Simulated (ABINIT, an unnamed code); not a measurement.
# Diamond (Fd-3m, 2 atoms a cell): G0W0 with ABINIT, start to end, part 3 of 3

Aim: the G0W0 gap of Diamond (Fd-3m, 2 atoms a cell) on LDA, step by step.

ABINIT 10.8.3.22 (patched build); LDA and many-body steps on it, plane waves. Known limits of the many-body steps: not at the basis limit; coarse k mesh.

So far. Step 3 (Bands along the symmetry lines): The gap is 4.142 eV, −0.036 eV from the run before at this level. Step 4 (Empty states on the mesh, 6×6×6 mesh, 29 bands): On this mesh the gap is 4.162 eV.

**5. Screening, 6×6×6 mesh, 25 bands, screening to 119.7 eV**

The RPA dielectric matrix is built and inverted for each q.

This step: RPA screening on LDA, plane waves, norm-conserving pseudopotentials.

File run.abi:

```
acell 3*1.0 Angstrom
rprim 
  -0.000000000000 1.783370000000 1.783370000000
  1.783370000000 -0.000000000000 1.783370000000
  1.783370000000 1.783370000000 0.000000000000
ntypat 1
znucl 6
natom 2
typat 1 1
xred 
  -0.000000000000 0.000000000000 0.000000000000
  0.250000000000 0.250000000000 0.250000000000
pp_dirpath "pseudos"
pseudos "C.upf"
ecut 37
ngkpt 6 6 6
nshiftk 1
shiftk 0 0 0
kptopt 1
chksymbreak 0
istwfk *1
occopt 1
irdwfk 1
optdriver 3
nband 25
ecuteps 4.4
inclvkb 2
awtr 1
symchi 1
indata_prefix "in"
outdata_prefix "out"
tmpdata_prefix "tmp"
```

Command:

```console
> abinit run.abi > log
```

Numbers of over 12 decimals in the logs are rounded to 6 here.

The log of the run:

```text
.Version 10.8.3.22 of ABINIT. v10.8.2 released Aug 2026.

 Symmetries : space group Fd -3 m (#227); Bravais cF (face-center cubic)
[... echo of the input left out ...]
== DATASET  1 ==================================================================
-   mpi_nproc: 1, omp_nthreads: -1 (-1 if OMP is not activated)

--- !DatasetInfo
iteration_state: {dtset: 1, }
dimensions: {natom: 2, nkpt: 16, mband: 25, nsppol: 1, nspinor: 1, nspden: 1, mpw: 869, }
cutoff_energies: {ecut:  37.0, pawecutdg:  -1.0, }
electrons: {nelect:   8.00000000E+00, charge:   0.00000000E+00, occopt:   1.00000000E+00, tsmear:   1.00000000E-02, }

 SCREENING: Calculation of the susceptibility and dielectric matrices

 Based on a program developped by R.W. Godby, V. Olevano, G. Onida, and L. Reining.
 Incorporated in ABINIT by V. Olevano, G.-M. Rignanese, and M. Torrent.
.Using double precision arithmetic ; gwpc =  8

[... cell and pseudopotentials left out ...]
--------------------------------------------------------------------------------

 ==== K-mesh for the wavefunctions ====
 Number of points in the irreducible wedge :    16
[... list of points left out ...]
 Together with 48 symmetry operations and time-reversal symmetry
 yields   216 points in the full Brillouin Zone.

 ==== Q-mesh for the screening function ====
 Number of points in the irreducible wedge :    16
[... list of points left out ...]
 Together with 48 symmetry operations and time-reversal symmetry
 yields   216 points in the full Brillouin Zone.

 setmesh: FFT mesh size selected  =    20x   20x   20
          total number of points  =         8000

 vcoul_init : cutoff-mode = AUXILIARY_FUNCTION
 q-points for optical limit:   1
     1)      0.000010    0.000020    0.000030

- screening: taking advantage of time-reversal symmetry
- Maximum band index for partially occupied states nbvw = 4
- Remaining bands to be divided among processors   nbcw = 21
- Number of bands treated by each node ~21

 Number of electrons calculated from density =    8.0000; Expected =    8.0000
 average of density, n =  0.104505
 r_s =    1.3170
 omega_plasma =   31.1835 [eV]

 calculating chi0 at frequencies [eV] :
  1    0.000000E+00    0.000000E+00
  2    0.000000E+00    3.118352E+01

--------------------------------------------------------------------------------
  q-point number  1        q = ( 0.000000, 0.000000, 0.000000) [r.l.u.]
--------------------------------------------------------------------------------
[... chi0 elements left out ...]
 For q-point:  0.000010 0.000020 0.000030
  dielectric constant =   5.9727
  dielectric constant without local fields =   6.2210

  Average fulfillment of the sum rule on Im[epsilon] for q-point    1 :     60.98  [%]
[... wings left out ...]
  q-point number  2        q = ( 0.166667, 0.000000, 0.000000) [r.l.u.]
--------------------------------------------------------------------------------
[... chi0 elements left out ...]
  Average fulfillment of the sum rule on Im[epsilon] for q-point    2 :     89.57  [%]

 [... 14 further q-points ...]
```

Numbers from this step:

| Property | Result |
| --- | --- |
| ε∞ with local fields, on this mesh, along the program's q direction | 5.973 |
| the same without local fields | 6.221 |
| plasma frequency | 31.18 eV |
| plane waves in the screening matrix | 27 |

Local fields lower ε∞ by 4 %. On a Γ-centred mesh this coarse the value itself is usually too large, while a short band sum pulls it down.

**6. Self-energy, 6×6×6 mesh, 25 bands, screening to 119.7 eV**

The self-energy is evaluated for the states that the input lists, and the levels follow from it, in one-shot runs by the linearised quasiparticle equation.

This step: G0W0 on LDA, plane waves, norm-conserving pseudopotentials.

Changes to run.abi since step 5:

```diff
@@ -23,8 +23,17 @@
 irdwfk 1
-optdriver 3
+optdriver 4
 nband 25
+gwcalctyp 0
+ecutsigx 37
+symsigma 1
+nkptgw 2
+kptgw 
+  0.0000000000 0.0000000000 0.0000000000
+  0.3333333333 0.3333333333 0.0000000000
+bdgw 
+  2 7
+  3 6
 ecuteps 4.4
-inclvkb 2
-awtr 1
-symchi 1
+irdscr 1
+ppmodel 1
 indata_prefix "in"
```

Command:

```console
> abinit run.abi > log
```

The log of the run:

```text
.Version 10.8.3.22 of ABINIT. v10.8.2 released Aug 2026.

 Symmetries : space group Fd -3 m (#227); Bravais cF (face-center cubic)
[... echo of the input left out ...]
== DATASET  1 ==================================================================
-   mpi_nproc: 1, omp_nthreads: -1 (-1 if OMP is not activated)

--- !DatasetInfo
iteration_state: {dtset: 1, }
dimensions: {natom: 2, nkpt: 16, mband: 25, nsppol: 1, nspinor: 1, nspden: 1, mpw: 869, }
cutoff_energies: {ecut:  37.0, pawecutdg:  -1.0, }
electrons: {nelect:   8.00000000E+00, charge:   0.00000000E+00, occopt:   1.00000000E+00, tsmear:   1.00000000E-02, }

 SIGMA: Calculation of the GW corrections

 Based on a program developped by R.W. Godby, V. Olevano, G. Onida, and L. Reining.
 Incorporated in ABINIT by V. Olevano, G.-M. Rignanese, and M. Torrent.
.Using double precision arithmetic ; gwpc =  8

[... cell and pseudopotentials left out ...]
--------------------------------------------------------------------------------

 ==== K-mesh for the wavefunctions ====
 Number of points in the irreducible wedge :    16
[... list of points left out ...]
 Together with 48 symmetry operations and time-reversal symmetry
 yields   216 points in the full Brillouin Zone.

 ==== Q-mesh for screening function ====
 Number of points in the irreducible wedge :    16
[... list of points left out ...]
 Together with 48 symmetry operations and time-reversal symmetry
 yields   216 points in the full Brillouin Zone.

 vcoul_init : cutoff-mode = AUXILIARY_FUNCTION
 q-points for optical limit:   1
     1)      0.000010    0.000020    0.000030
 setmesh: FFT mesh size selected  =    32x   32x   32
          total number of points  =        32768

 Number of electrons calculated from density =    8.0000; Expected =    8.0000
 average of density, n =  0.104505
 r_s =    1.3170
 omega_plasma =   31.1835 [eV]

 === KS Band Gaps ===
  >>>> For spin  1
   Minimum direct gap =   5.5609 [eV], located at k-point      :   0.0000  0.0000  0.0000
   Fundamental gap    =   4.1619 [eV], Top of valence bands at :   0.0000  0.0000  0.0000
                                       Bottom of conduction at :   0.3333  0.3333  0.0000
 SIGMA fundamental parameters:
 PLASMON POLE MODEL  1
 number of plane-waves for SigmaX                  869
 number of plane-waves for SigmaC and W             27
 number of plane-waves for wavefunctions           869
 number of bands                                    25
 number of independent spin polarizations            1
 number of spinorial components                      1
 number of k-points in IBZ                          16
 number of q-points in IBZ                          16
 number of symmetry operations                      48
 number of k-points in BZ                          216
 number of q-points in BZ                          216
 number of frequencies for dSigma/dE                 9
 frequency step for dSigma/dE [eV]                0.25
 number of omega for Sigma on real axis              0
 max omega for Sigma on real axis  [eV]           0.00
 zcut for avoiding poles [eV]                     0.10

 EPSILON^-1 parameters (SCR file):
 dimension of the eps^-1 matrix on file             27
 dimension of the eps^-1 matrix used                27
 number of plane-waves for wavefunctions           869
 number of bands                                    25
 number of q-points in IBZ                          16
 number of frequencies                               2
 number of real frequencies                          1
 number of imag frequencies                          1

 matrix elements of self-energy operator (all in [eV])

 Perturbative Calculation

--- !SelfEnergy_ee
iteration_state: {dtset: 1, }
kpoint     : [   0.000,    0.000,    0.000, ]
spin       : 1
KS_gap     :    5.561
QP_gap     :    7.196
Delta_QP_KS:    1.635
data: !SigmaeeData |
     Band     E0 <VxcDFT>   SigX SigC(E0)      Z dSigC/dE  Sig(E)    E-E0       E
        2  10.035 -16.825 -19.311   2.334   0.835  -0.198 -16.951  -0.127   9.909
        3  10.035 -16.825 -19.311   2.334   0.835  -0.198 -16.951  -0.127   9.909
        4  10.035 -16.825 -19.311   2.334   0.835  -0.198 -16.951  -0.127   9.909
        5  15.596 -15.621  -9.487  -4.331   0.836  -0.196 -14.113   1.508  17.104
        6  15.596 -15.621  -9.487  -4.331   0.836  -0.196 -14.113   1.508  17.104
        7  15.596 -15.621  -9.487  -4.331   0.836  -0.196 -14.113   1.508  17.104

--- !SelfEnergy_ee
iteration_state: {dtset: 1, }
kpoint     : [   0.333,    0.333,    0.000, ]
spin       : 1
KS_gap     :    9.488
QP_gap     :   11.132
Delta_QP_KS:    1.643
data: !SigmaeeData |
     Band     E0 <VxcDFT>   SigX SigC(E0)      Z dSigC/dE  Sig(E)    E-E0       E
        3   4.709 -15.944 -20.324   3.716   0.820  -0.220 -16.488  -0.543   4.166
        4   4.709 -15.944 -20.324   3.716   0.820  -0.220 -16.488  -0.543   4.166
        5  14.197 -14.412  -8.811  -4.298   0.844  -0.185 -13.312   1.100  15.297
        6  17.756 -13.422  -7.015  -5.040   0.844  -0.185 -12.269   1.153  18.910

== END DATASET(S) ==============================================================
================================================================================

 -outvars: echo values of variables after computation  --------
           etotal      0.0000000000E+00
            nband          25
             nkpt          16
          spgroup         227
 [... the other variables as echoed above ...]

 Calculation completed.
```

Numbers from this step:

```yaml
g0w0_gap_on_the_points_computed: 5.388 eV
starting_gap_on_the_mesh: 4.162 eV
k_of_the_valence_top: 0, 0, 0
k_of_the_conduction_bottom: 0.3333, 0.3333, 0
z_at_the_valence_top: 0.835
z_at_the_conduction_bottom: 0.844
least_direct_g0w0_gap_on_the_computed_points: 7.195 eV
```

The gap on the mesh goes from 4.16 eV to 5.39 eV, a correction of +1.23 eV.

Limits: finite bands, cutoff and mesh; coarse k mesh. v1 is the top filled band, c1 the lowest empty one. The levels before and after the correction (eV, zero at the valence-band top of each column):

|  | conduction bottom | valence top |
| --- | --- | --- |
| Kohn-Sham | 4.16 | 0.00 |
| G0W0 | 5.39 | 0.00 |

|  | level | energy (eV) |
| --- | --- | --- |
| Kohn-Sham | Γ v3-v1 | 0.000 |
| Kohn-Sham | Γ c1-c3 | 5.561 |
| Kohn-Sham | (0.333 0.333 0) v2-v1 | -5.326 |
| Kohn-Sham | (0.333 0.333 0) c1 | 4.162 |
| Kohn-Sham | (0.333 0.333 0) c2 | 7.721 |
| G0W0 | Γ v3-v1 | 0.000 |
| G0W0 | Γ c1-c3 | 7.195 |
| G0W0 | (0.333 0.333 0) v2-v1 | -5.743 |
| G0W0 | (0.333 0.333 0) c1 | 5.388 |
| G0W0 | (0.333 0.333 0) c2 | 9.001 |

**8. Summary of results**

| Property | Result |
| --- | --- |
| LDA gap | 4.14 eV, indirect |
| G0W0 gap on the mesh | 5.39 eV |
| GW settings | 6×6×6 mesh, 25 bands, screening to 119.7 eV, Godby-Needs plasmon pole |
| known limits | not at the basis limit; coarse k mesh |

**Reading.** G0W0 moves the gap on the mesh from 4.16 eV to 5.39 eV (+1.23 eV), with Z of 0.83 and 0.84 at the edges. Local fields lower the RPA ε∞ on this mesh from 6.22 to 5.97; a Γ-centred mesh this coarse tends to raise both, most where the direct gap is narrow, while a short band sum lowers them. Only 2 of the mesh's irreducible points were corrected, so a valley elsewhere could overtake. Against experiment, by G0W0@LDA: the gap of 5.37 eV lies −0.10 eV from the measured 5.47 eV (kind not stated, quoted 2024); the gap of 5.37 eV lies −0.13 eV from the measured 5.5 eV (kind not stated, quoted 2019). The calculation has static nuclei and no excitons; a measured gap holds zero-point and thermal motion, which mostly lowers it. Bands and cutoff are finite, so the gap is not at the basis limit. The miss can reach some tenths of an eV and take either sign; the mesh is an error of its own. In the G0W0 run levels were corrected at 2 k points alone, so a gap called «on the mesh» is the least over those, and an edge elsewhere would be missed. The 6×6×6 mesh is coarse for this cell, which bears on the long-range parts of exchange and screening.

[Paths, hosts, dates, memory and timing lines, banners, echoed tables and standing remarks are left out of the program output.]

[Logs are printed without paths, hosts, clocks, repeated set-up lines and the standing remarks that a program may print on its own settings, such as how far it seeks lower states.]

[Runs of the session that timed out or met a known fault of the program may be left out.]

[Hosts, paths, dates, database ids (printed as entryN), source tags and the programs' standing remarks are cut or masked in the printed files.]

[G0W0 gaps are taken among the corrected bands and points alone; a level outside them can change the order at an edge.]

[Where the unnamed code stands beside ABINIT at settings called matched, ABINIT's density can come from a denser mesh and the files from another edition; pairs whose starting gaps differed by over 0.03 eV were left out, so agreement reads better than it is.]
